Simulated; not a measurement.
# Direct or indirect: Li2O (Fm-3m)

```
O Li
1.0
     0.00000    2.30500    2.30500
     2.30500    0.00000    2.30500
     2.30500    2.30500    0.00000
O Li
1 2
Direct
  0.00000 0.00000 0.00000
  0.75000 0.75000 0.75000
  0.25000 0.25000 0.25000
```

Method: PBE, independent particles, without spin-orbit coupling, line width 0.15 eV (Gaussian). The band structure gives a fundamental gap of 5.00 eV. The spectrum of vertical transitions near the edge:

```
E (eV)  Im ε, E ∥ xyz
  4.56           0.00
  4.68           0.00
  4.80           0.00
  4.92           0.00
  5.04           0.00
  5.16           0.02
  5.28           0.11
  5.40           0.31
  5.52           0.51
  5.64           0.65
  5.76           0.76
  5.88           0.85
  6.00           0.93
  6.12           1.01
  6.24           1.14
  6.36           1.48
  6.48           2.16
  6.60           2.97
```

Problem. Is the gap direct or indirect, and about where do vertical transitions set in?

Solution. Indirect, by the band path, whose least direct gap is 5.31 eV. The curves fit this: they stay near zero above 5.00 eV and rise only from about 5.3 eV, though a forbidden direct transition would look alike. Lines are broadened by 0.15 eV, which spreads the edge, and phonons, which would give weak absorption from the fundamental gap up, are left out.

Measured cost of the runs behind these results (PBE, Li2O, 3 atoms, k-mesh 8×8×8, cutoff 420 eV), all on 4 threads of Arm Neoverse V2, shared host:

| run | dense mesh | wall time |
| --- | --- | --- |
| SCF and bands | – | 0.39 s |
| SCF and optical response | 12×12×12 | 2.2 s |

[Logs are printed without paths, hosts, clocks, repeated set-up lines and the standing remarks that a program may print on its own settings, such as how far it seeks lower states.]
